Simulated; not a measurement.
**SnSeO (model structure): what the settings do to the optical spectrum**

How far do the settings move the optical read-outs of SnSeO (model structure)? The cell was made here by substitution or stacking, whether or not such a phase is known.

Program: an electronic-structure code. Level of theory: DFT, PBE, plane-wave PAW, default files, scalar-relativistic, independent-particle optical response without local fields. Results are calculated unless marked as measured.

### Step 1. The structure

The cell holds 3 atoms: 1 Sn, 1 Se and 1 O. Cell: a = 3.398 Å, b = 3.398 Å, c = 29.285 Å, α = 90.0°, β = 90.0°, γ = 120.0°. All S replaced by O in a single layer of SnSeS. Vacuum lies along c. The height across the vacuum is the one that the program set for its solve, not the one typed.

### Step 2. Relaxation

The structure was built or cut out here, so it is relaxed before any spectrum is computed.

This step: DFT, PBE, plane-wave PAW, default files, scalar-relativistic, relaxation.

Input file input.yaml:

```yaml
crystal:
  lattice:
    - [3.39761173, 0.0, 0.0]
    - [-1.69880587, 2.94241807, 0.0]
    - [0.0, 0.0, 19.0352208]
  atoms:
    - { symbol: Sn, position: [0.33333333, 0.66666667, 0.49653545] }
    - { symbol: Se, position: [0.0, 0.0, 0.57203853] }
    - { symbol: O, position: [0.66666667, 0.33333333, 0.42796147] }
  periodic: [true, true, false]
kpoints:
  mp_grid: { grid: [9, 9, 1] }
scf:
  occupations: { method: fermi_dirac, width: 0.05 }
hamiltonian:
  xc: pbe
  pseudopotentials: { kind: paw }
output:
  forces: true
  stress: true
relax:
  f_tol: 0.02
  max_steps: 50
  cell: {}
```

The run is started by

```
$ dft run input.yaml --threads 4 --pin off --max-ram 8192MiB --backend cpu --events-out ev --progress --plain --runs-dir out
```

Numbers of over 12 decimals in the logs are rounded to 6 here.

The log of the run:

```text
[...]
F+E_penalty+E_count = -12060.13387998 eV   max|allowed force component| = 1.426e-2 eV/Å   (the final SCF, on the basis selected at the relaxed cell)
  cell:  # Å, volume = 319.1280 Å³
    - [3.547267, 3.013904882087606e-9, 0]
    - [-1.773634, 3.072024, 0]
    - [0, 0, 29.285077]
  atoms:
    - { symbol: Sn, position: [0.333333, 0.666667, 0.315439] }
    - { symbol: Se, position: [0, 0, 0.372970] }
    - { symbol: O, position: [0.666667, 0.333333, 0.284335] }
[key lines of the parts left out:]
SCF converged after 7 iterations
Free energy (F): -12060.133880 eV
Fermi energy:    -5.381243 eV
P = ½ c Tr σ = 0.0001 N/m
```

Wall time 15 s (4 threads of Intel Xeon Platinum 8488C (Sapphire Rapids), shared host); peak memory 0.65 GiB.

With the open boundary the program solves in a cell lengthened to 29.3 Å along the normal; volumes below are of that cell.

The steps of the relaxation:

```csv
step,energy less that of the first step (eV),largest force component (eV/Å),volume (Å³)
1,0.0000,7.1619,292.77
2,-1.1113,0.5860,296.54
3,-1.1985,0.3411,316.17
4,-1.2035,0.1317,317.48
5,-1.2045,0.0050,317.85
6*,-1.2174,0.0046,317.85
7,-1.2173,0.0142,319.13
8*,-1.2177,0.0143,319.13
```

Relaxation steps marked * repeat the geometry before them on a plane-wave basis chosen anew for their cell, so energy and pressure can jump there.

Forces are held to the 6 operations that the run works with; a distortion that breaks them can't arise in this run.

| cell as run | before | after | change |
| --- | --- | --- | --- |
| a (Å) | 3.398 | 3.547 | +4.4 % |
| b (Å) | 3.398 | 3.547 | +4.4 % |

The atoms that moved most (Å, along periodic axes as changes of fractional coordinates times the final cell, across vacuum about the mean position):

```
atom     dx     dy      dz  length
 Sn1  0.000  0.000  -0.214   0.214
  O3  0.000  0.000   0.180   0.180
 Se2  0.000  0.000   0.034   0.034
```

The relaxed structure:

```xyz
3
Lattice="3.5473 0.0000 0.0000 -1.7736 3.0720 0.0000 0.0000 0.0000 29.2851" Properties=species:S:1:pos:R:3
Sn    0.0000    2.0480    9.2376
Se    0.0000    0.0000   10.9225
O     1.7736    1.0240    8.3268
```

The relaxation ends with a largest force component of 0.014 eV/Å.

### Step 3. Spectrum

The spectrum is a sum over vertical transitions between filled and empty bands at the fixed density, so many empty bands are needed.

This step: DFT, PBE, plane-wave PAW, default files, scalar-relativistic, independent-particle optical response without local fields.

Input file input.yaml:

```yaml
crystal:
  lattice:
    - [3.5472674053, 3.0e-09, 0.0]
    - [-1.7736337053, 3.0720236855, 0.0]
    - [0.0, 0.0, 29.2850772986]
  atoms:
    - { symbol: Sn, position: [0.3333333333, 0.6666666667, 0.3154385991] }
    - { symbol: Se, position: [0.0, 0.0, 0.3729704399] }
    - { symbol: O, position: [0.6666666667, 0.3333333333, 0.2843349438] }
  periodic: [true, true, false]
kpoints:
  mp_grid: { grid: [11, 11, 1] }
scf:
  occupations: { method: fermi_dirac, width: 0.05 }
hamiltonian:
  xc: pbe
  pseudopotentials: { kind: paw }
output:
  optics:
    e_range: [0, 10]
    de: 0.05
    sigma: 0.1
    drude_damping: 0.03
    nscf_kmesh: { grid: [21, 21, 1] }
    bands: { spectra_wanted_up_to: 10 }
```

The log of the run:

```text
[...]
Crystal: 3 atoms, lattice volume = 319.128 Å³
Basis set: ecut = 420 eV, 6163 PW (Γ)
Bands: 22, of which v1, the nominal top of the filled ones, is band 18 counted from 1 (17 counted from 0)
[...]
k-points: 16 of 121 (time reversal used)
[...]
SCF 1 converged in 13 iterations: F = -12060.133501 eV  dr2 = 4.27e-13
[...]
SCF converged after 13 iterations
Free energy (F): -12060.133501 eV
[...]
Fermi energy:    -5.389407 eV
[...]
(head of the table of spectra)
# intraband_term = drude
# n_periodic_directions = 2
# eps1_interband_at_0(xx yy zz xy xz yz) = 14.556528 14.556528 1.961762 -0.000000 0.000000 0.000000
# eps1_interband_at_0_completed(xx yy zz) = 14.590140 14.590140 1.995982
# k_sum = mesh_cells
# eps2_relative_error = 0.0006
# drude_weight_relative_error = 0.0033
# eps1_interband_at_0_relative_error = 0.0090
# f_sum_interband_n_eff(xx yy zz) = 13.159706 13.159706 12.999658
# f_sum_interband_n_eff_momentum_only(xx yy zz) = 12.181478 12.181478 11.925337
# fermi_ev = -5.413783
# fermi_mp_grid = 21 21 1
# fermi_mp_shift = 0 0 0
# occupation_method = fermi_dirac
# smearing_width_ev = 5e-2
# drude_damping_ev = 3e-2
# drude_plasma_energy_squared_ev2(xx yy zz xy xz yz) = 0.249385 0.249385 0.000000 -0.000000 0.000000 0.000000
# drude_plasma_energy_ev(xx yy zz) = 0.499385 0.499385 0.000000
# f_sum_intraband_n_eff(xx yy zz) = 0.057719 0.057719 0.000000
# f_sum_n_eff(xx yy zz) = 13.217426 13.217426 12.999658 of n_electrons = 36.000000
```

It took 57 s on 4 threads; peak memory 2.3 GiB.

Numbers from this step:

* strongest absorbance peak: 4.339 eV
* peak absorbance: 17.47 %
* bands summed: 50
* spectra valid up to: 16.36 eV
* program's estimate of the k-sum error in Im epsilon: 0.06 %
* electrons in the f-sum: 13.22

The absorbance of the free sheet, E ∥ x or y has structure finer than the step of the table below, so its rows give means over 0.5 eV, whole bins alone (the curve runs from 0.3 to 10 eV). Peaks (eV: height): 3.10: 4.38, 4.35: 17.5, 5.15: 16.8, 6.40: 15.7, 7.05: 13.9, 8.05: 9.75, 8.75: 10.4.

The absorbance of the free sheet, E ∥ x or y by photon energy; means over each step:

```csv
photon energy (eV),"absorbance of the free sheet, E ∥ x or y (%)"
1.0,0.479
1.5,1.13
2.0,1.65
2.5,2.37
3.0,3.74
3.5,2.46
4.0,8.98
4.5,14.4
5.0,14.9
5.5,11.2
6.0,11.9
6.5,13.5
7.0,11.0
7.5,8.31
8.0,8.16
8.5,8.34
9.0,7.59
9.5,7.05
```

### Step 4. Functional PBEsol

The cell stays as it is, so only the potential changes with the functional.

This step: DFT, PBEsol, plane-wave PAW, default files, scalar-relativistic, independent-particle optical response without local fields.

input.yaml, as its differences from that of step 3:

```diff
@@ -15,3 +15,3 @@
 hamiltonian:
-  xc: pbe
+  xc: pbesol
   pseudopotentials: { kind: paw }
```

The log of the run:

```text
[...]
Crystal: 3 atoms, lattice volume = 319.128 Å³
Basis set: ecut = 420 eV, 6163 PW (Γ)
Bands: 22, of which v1, the nominal top of the filled ones, is band 18 counted from 1 (17 counted from 0)
[...]
k-points: 16 of 121 (time reversal used)
[...]
SCF 1 converged in 11 iterations: F = -11934.228835 eV  dr2 = 8.28e-12
[...]
SCF converged after 11 iterations
Free energy (F): -11934.228835 eV
[...]
Fermi energy:    -5.460182 eV
[...]
(head of the table of spectra)
# intraband_term = drude
# n_periodic_directions = 2
[...]
# eps1_interband_at_0_completed(xx yy zz) = 18.745921 18.745921 2.007731
# k_sum = mesh_cells
# eps2_relative_error = 0.0006
# drude_weight_relative_error = 0.0032
# eps1_interband_at_0_relative_error = 0.0064
# f_sum_interband_n_eff(xx yy zz) = 13.223392 13.223392 13.070645
# f_sum_interband_n_eff_momentum_only(xx yy zz) = 12.237595 12.237595 11.983153
# fermi_ev = -5.484452
# fermi_mp_grid = 21 21 1
# fermi_mp_shift = 0 0 0
# occupation_method = fermi_dirac
# smearing_width_ev = 5e-2
# drude_damping_ev = 3e-2
[...]
# drude_plasma_energy_ev(xx yy zz) = 0.529830 0.529830 0.000000
# f_sum_intraband_n_eff(xx yy zz) = 0.064971 0.064971 0.000000
# f_sum_n_eff(xx yy zz) = 13.288364 13.288364 13.070645 of n_electrons = 36.000000
```

Elapsed: 58 s, on 4 threads; peak memory 2.2 GiB.

Numbers from this step:

| Quantity | Value |
| --- | --- |
| strongest absorbance peak | 4.286 eV |
| peak absorbance | 17.79 % |
| spectra valid up to | 16.41 eV |
| electrons in the f-sum | 13.29 |

The absorbance of the free sheet has structure finer than the step of the table below, so its rows give means over 0.25 eV, whole bins alone (the curve runs from 0.3 to 10 eV). Peaks (eV: height): base run 3.100: 4.38, 4.350: 17.5, 5.150: 16.8, 6.400: 15.7, 7.050: 13.9, 8.050: 9.75, 8.750: 10.4; functional PBEsol 4.300: 17.8, 5.150: 16.5, 6.300: 16.4, 7.000: 14.1, 7.500: 9.33, 8.000: 9.81, 8.700: 10.1.

The runs together. Absorbance of the free sheet against photon energy; means over each step:

```csv
photon energy (eV),base run (%),functional PBEsol (%)
0.50,1.48,1.70
0.75,0.756,0.838
1.00,0.461,0.491
1.25,0.329,0.345
1.50,0.866,1.30
1.75,2.51,2.54
2.00,1.56,1.36
2.25,1.05,1.26
2.50,2.58,2.81
2.75,3.25,3.29
3.00,3.94,3.99
3.25,2.93,2.38
3.50,2.19,2.26
3.75,3.94,4.42
4.00,8.11,10.4
4.25,16.1,16.9
4.50,14.5,13.7
4.75,11.7,12.3
5.00,15.7,15.4
5.25,14.9,14.4
5.50,10.7,10.6
5.75,10.1,10.4
6.00,11.7,11.8
6.25,14.5,15.6
6.50,14.2,13.3
6.75,9.82,9.34
7.00,12.1,12.5
7.25,9.14,8.32
7.50,8.86,8.85
7.75,7.03,7.02
8.00,8.95,9.18
8.25,7.94,7.75
8.50,8.00,8.59
8.75,9.84,9.36
9.00,6.86,6.41
9.25,6.87,6.92
9.50,7.30,7.01
9.75,6.43,6.53
```

The strongest peak goes from 4.34 to 4.29 eV, at about the same cost.

### Step 5. One more variant

In this try the input is made faulty on purpose, to show what that does.

This step: DFT, PBE, plane-wave PAW, default files, scalar-relativistic, independent-particle optical response without local fields.

input.yaml, the sections that differ from step 4:

```yaml
scf:
  occupations: { method: fermi_dirac, width: 0.05 }
  max_iter: 60
hamiltonian:
  xc: pbe
  pseudopotentials: { kind: paw }
output:
  optics:
    e_range: [0, 10]
    de: 0.05
    sigma: 0.03
    drude_damping: 0.03
    nscf_kmesh: { grid: [7, 7, 1] }
    bands: { spectra_wanted_up_to: 10 }
    kdotp_interpolation: "off"
# crystal, kpoints: as in step 4
```

The log of the run:

```text
[...]
Crystal: 3 atoms, lattice volume = 319.128 Å³
Basis set: ecut = 420 eV, 6163 PW (Γ)
Bands: 22, of which v1, the nominal top of the filled ones, is band 18 counted from 1 (17 counted from 0)
Symmetry: 6 space group operations
[...]
k-points: 16 of 121 (time reversal used)
[...]
SCF iter   1: F=—  HF=-12060.160183 eV  |F-HF|=—  |Δ(HF+E_count)|=         —  Δρ=3.69e-3  dr2=2.45e-1  ethr=1.77e-3  ⟨swp⟩=13.4  Hψ=2671  notcnv=0
[...]
SCF iter  13: F=-12060.133501 eV  HF=-12060.133501 eV  |F-HF|=2.55e-11  |Δ(HF+E_count)|=  3.64e-12  Δρ=1.06e-8  dr2=4.27e-13  ethr=1.00e-12  ⟨swp⟩=2.4  Hψ=716  notcnv=0
SCF 1 converged in 13 iterations: F = -12060.133501 eV  dr2 = 4.27e-13
[...]
NSCF: frozen V_eff on 8 k-points
WARN: output.optics: on 4 of the rows wanted, those up to 10.000 eV, the energy-loss function is not bounded in the bands left out, and is left empty along some axis. In full: what the bands over the 49 summed would add to eps1, eps2 and the energy-loss function is held between a lower and an upper bound (14 Lanczos steps). eps1, eps2 and their loss function (loss_summed_bands) are given on every row as the summed ba [...]
SCF converged after 13 iterations
Free energy (F): -12060.133501 eV
[...]
Internal energy: -12060.129404 eV  (E = F + TS)
E sigma→0 (E₀):  -12060.131453 eV
Entropy (-TS):   -0.004097 eV (-1.366 meV/atom)
Fermi energy:    -5.389407 eV
[...]
--- Band table (eV; the first three rows and the last of 16) ---
  k-point 0: bands = [... 14 lower, -8.7816, -7.6689, -5.6265, -5.3988, -5.3988, -1.6656, -0.4854, -0.1327]
  k-point 1: bands = [... 14 lower, -8.8593, -7.5817, -6.1260, -5.5044, -5.2659, -1.2876, -0.4928, -0.0046]
  k-point 2: bands = [... 14 lower, -9.0641, -7.4750, -7.2772, -5.7504, -4.6572, -1.5159, -0.3175, 0.4132]
  k-point 15: bands = [... 14 lower, -9.9982, -9.3095, -7.4649, -6.9414, -3.7342, -0.4758, 0.1362, 0.5686]
  the weakly bound empty levels are not read free of the cell's end (no_gap_told)
```

Wall time 9.4 s (4 threads); peak memory 0.71 GiB; 34 s of CPU time.

Reading the cycles: dr2 is the Hartree energy of the density residual (eV), the measure of convergence; HF is the Harris–Foulkes estimate of the energy, which meets the free energy F at convergence.

The run finished. A setting was moved off its sound value on purpose, so it serves as a test and not as the result.

The fault put into the input: a coarse mesh summed at its points with narrow lines (output.optics.kdotp_interpolation = "off", output.optics.nscf_kmesh.grid = [7, 7, 1] and output.optics.sigma = 0.03).

The base run's input doesn't have this fault.

The absorbance of the free sheet has structure finer than the step of the table below, so its rows give means over 0.25 eV, whole bins alone (the curve runs from 0.3 to 10 eV). Peaks (eV: height): sound run 3.100: 4.38, 4.350: 17.5, 5.150: 16.8, 6.400: 15.7, 7.050: 13.9, 8.050: 9.75, 8.750: 10.4; this run 4.100: 37.9, 4.350: 43.5, 4.800: 41.3, 5.800: 38.0, 6.150: 31.4, 6.500: 33.8, 7.000: 35.3.

The runs together. Absorbance of the free sheet against photon energy; means over each step:

```csv
photon energy (eV),sound run (%),this run (%)
0.50,1.48,0.0200
0.75,0.756,2.12
1.00,0.461,0.0228
1.25,0.329,0.0682
1.50,0.866,0.916
1.75,2.51,4.65
2.00,1.56,0.841
2.25,1.05,0.280
2.50,2.58,2.87
2.75,3.25,4.52
3.00,3.94,0.845
3.25,2.93,3.89
3.50,2.19,1.41
3.75,3.94,4.75
4.00,8.11,13.3
4.25,16.1,10.3
4.50,14.5,5.34
4.75,11.7,11.6
5.00,15.7,12.7
5.25,14.9,7.54
5.50,10.7,5.38
5.75,10.1,14.3
6.00,11.7,6.74
6.25,14.5,11.5
6.50,14.2,18.1
6.75,9.82,0.0461
7.00,12.1,10.5
7.25,9.14,8.38
7.50,8.86,7.75
7.75,7.03,10.1
8.00,8.95,7.48
8.25,7.94,4.83
8.50,8.00,9.08
8.75,9.84,13.4
9.00,6.86,5.85
9.25,6.87,5.55
9.50,7.30,6.38
9.75,6.43,4.78
```

### Step 6. Settings drawn wide

A setting or two is moved away from the usual value to see whether the spectrum cares.

input.yaml, the sections that differ from step 5:

```yaml
scf:
  occupations: { method: fermi_dirac, width: 0.05 }
  mixing: { preconditioner: kerker_dos }
output:
  optics:
    e_range: [0, 10]
    de: 0.05
    sigma: 0.1
    drude_damping: 0.03
    nscf_kmesh: { grid: [21, 21, 1] }
    bands: { spectra_wanted_up_to: 10 }
# crystal, kpoints, hamiltonian: as in step 5
```

The log of the run:

```text
[...]
Crystal: 3 atoms, lattice volume = 319.128 Å³
Basis set: ecut = 420 eV, 6163 PW (Γ)
Bands: 22, of which v1, the nominal top of the filled ones, is band 18 counted from 1 (17 counted from 0)
[...]
k-points: 16 of 121 (time reversal used)
[...]
SCF 1 converged in 24 iterations: F = -12060.133501 eV  dr2 = 2.90e-12
[...]
SCF converged after 24 iterations
[...]
Free energy (F): -12060.133501 eV
[...]
Fermi energy:    -5.389407 eV
[...]
(head of the table of spectra)
# intraband_term = drude
# n_periodic_directions = 2
[...]
# eps1_interband_at_0_completed(xx yy zz) = 14.590140 14.590140 1.995981
# k_sum = mesh_cells
# eps2_relative_error = 0.0006
# drude_weight_relative_error = 0.0033
# eps1_interband_at_0_relative_error = 0.0090
# f_sum_interband_n_eff(xx yy zz) = 13.159707 13.159707 12.999659
# f_sum_interband_n_eff_momentum_only(xx yy zz) = 12.181478 12.181478 11.925337
# fermi_ev = -5.413784
# fermi_mp_grid = 21 21 1
# fermi_mp_shift = 0 0 0
# occupation_method = fermi_dirac
# smearing_width_ev = 5e-2
# drude_damping_ev = 3e-2
[...]
# drude_plasma_energy_ev(xx yy zz) = 0.499385 0.499385 0.000000
# f_sum_intraband_n_eff(xx yy zz) = 0.057719 0.057719 0.000000
# f_sum_n_eff(xx yy zz) = 13.217426 13.217426 12.999659 of n_electrons = 36.000000
```

It took 60 s on 4 threads; peak memory 2.2 GiB; 3.9 min of CPU time.

Read-outs, printed or worked out from the files:

```
strongest absorbance peak : 4.339 eV
peak absorbance           : 17.47 %
spectra valid up to       : 16.36 eV
electrons in the f-sum    : 13.22
```

[end of part 1 of 2]

[Logs are printed without paths, hosts, clocks, repeated set-up lines and the standing remarks that a program may print on its own settings, such as how far it seeks lower states.]

[Hosts, paths, dates, database ids (printed as entryN), source tags and the programs' standing remarks are cut or masked in the printed files.]
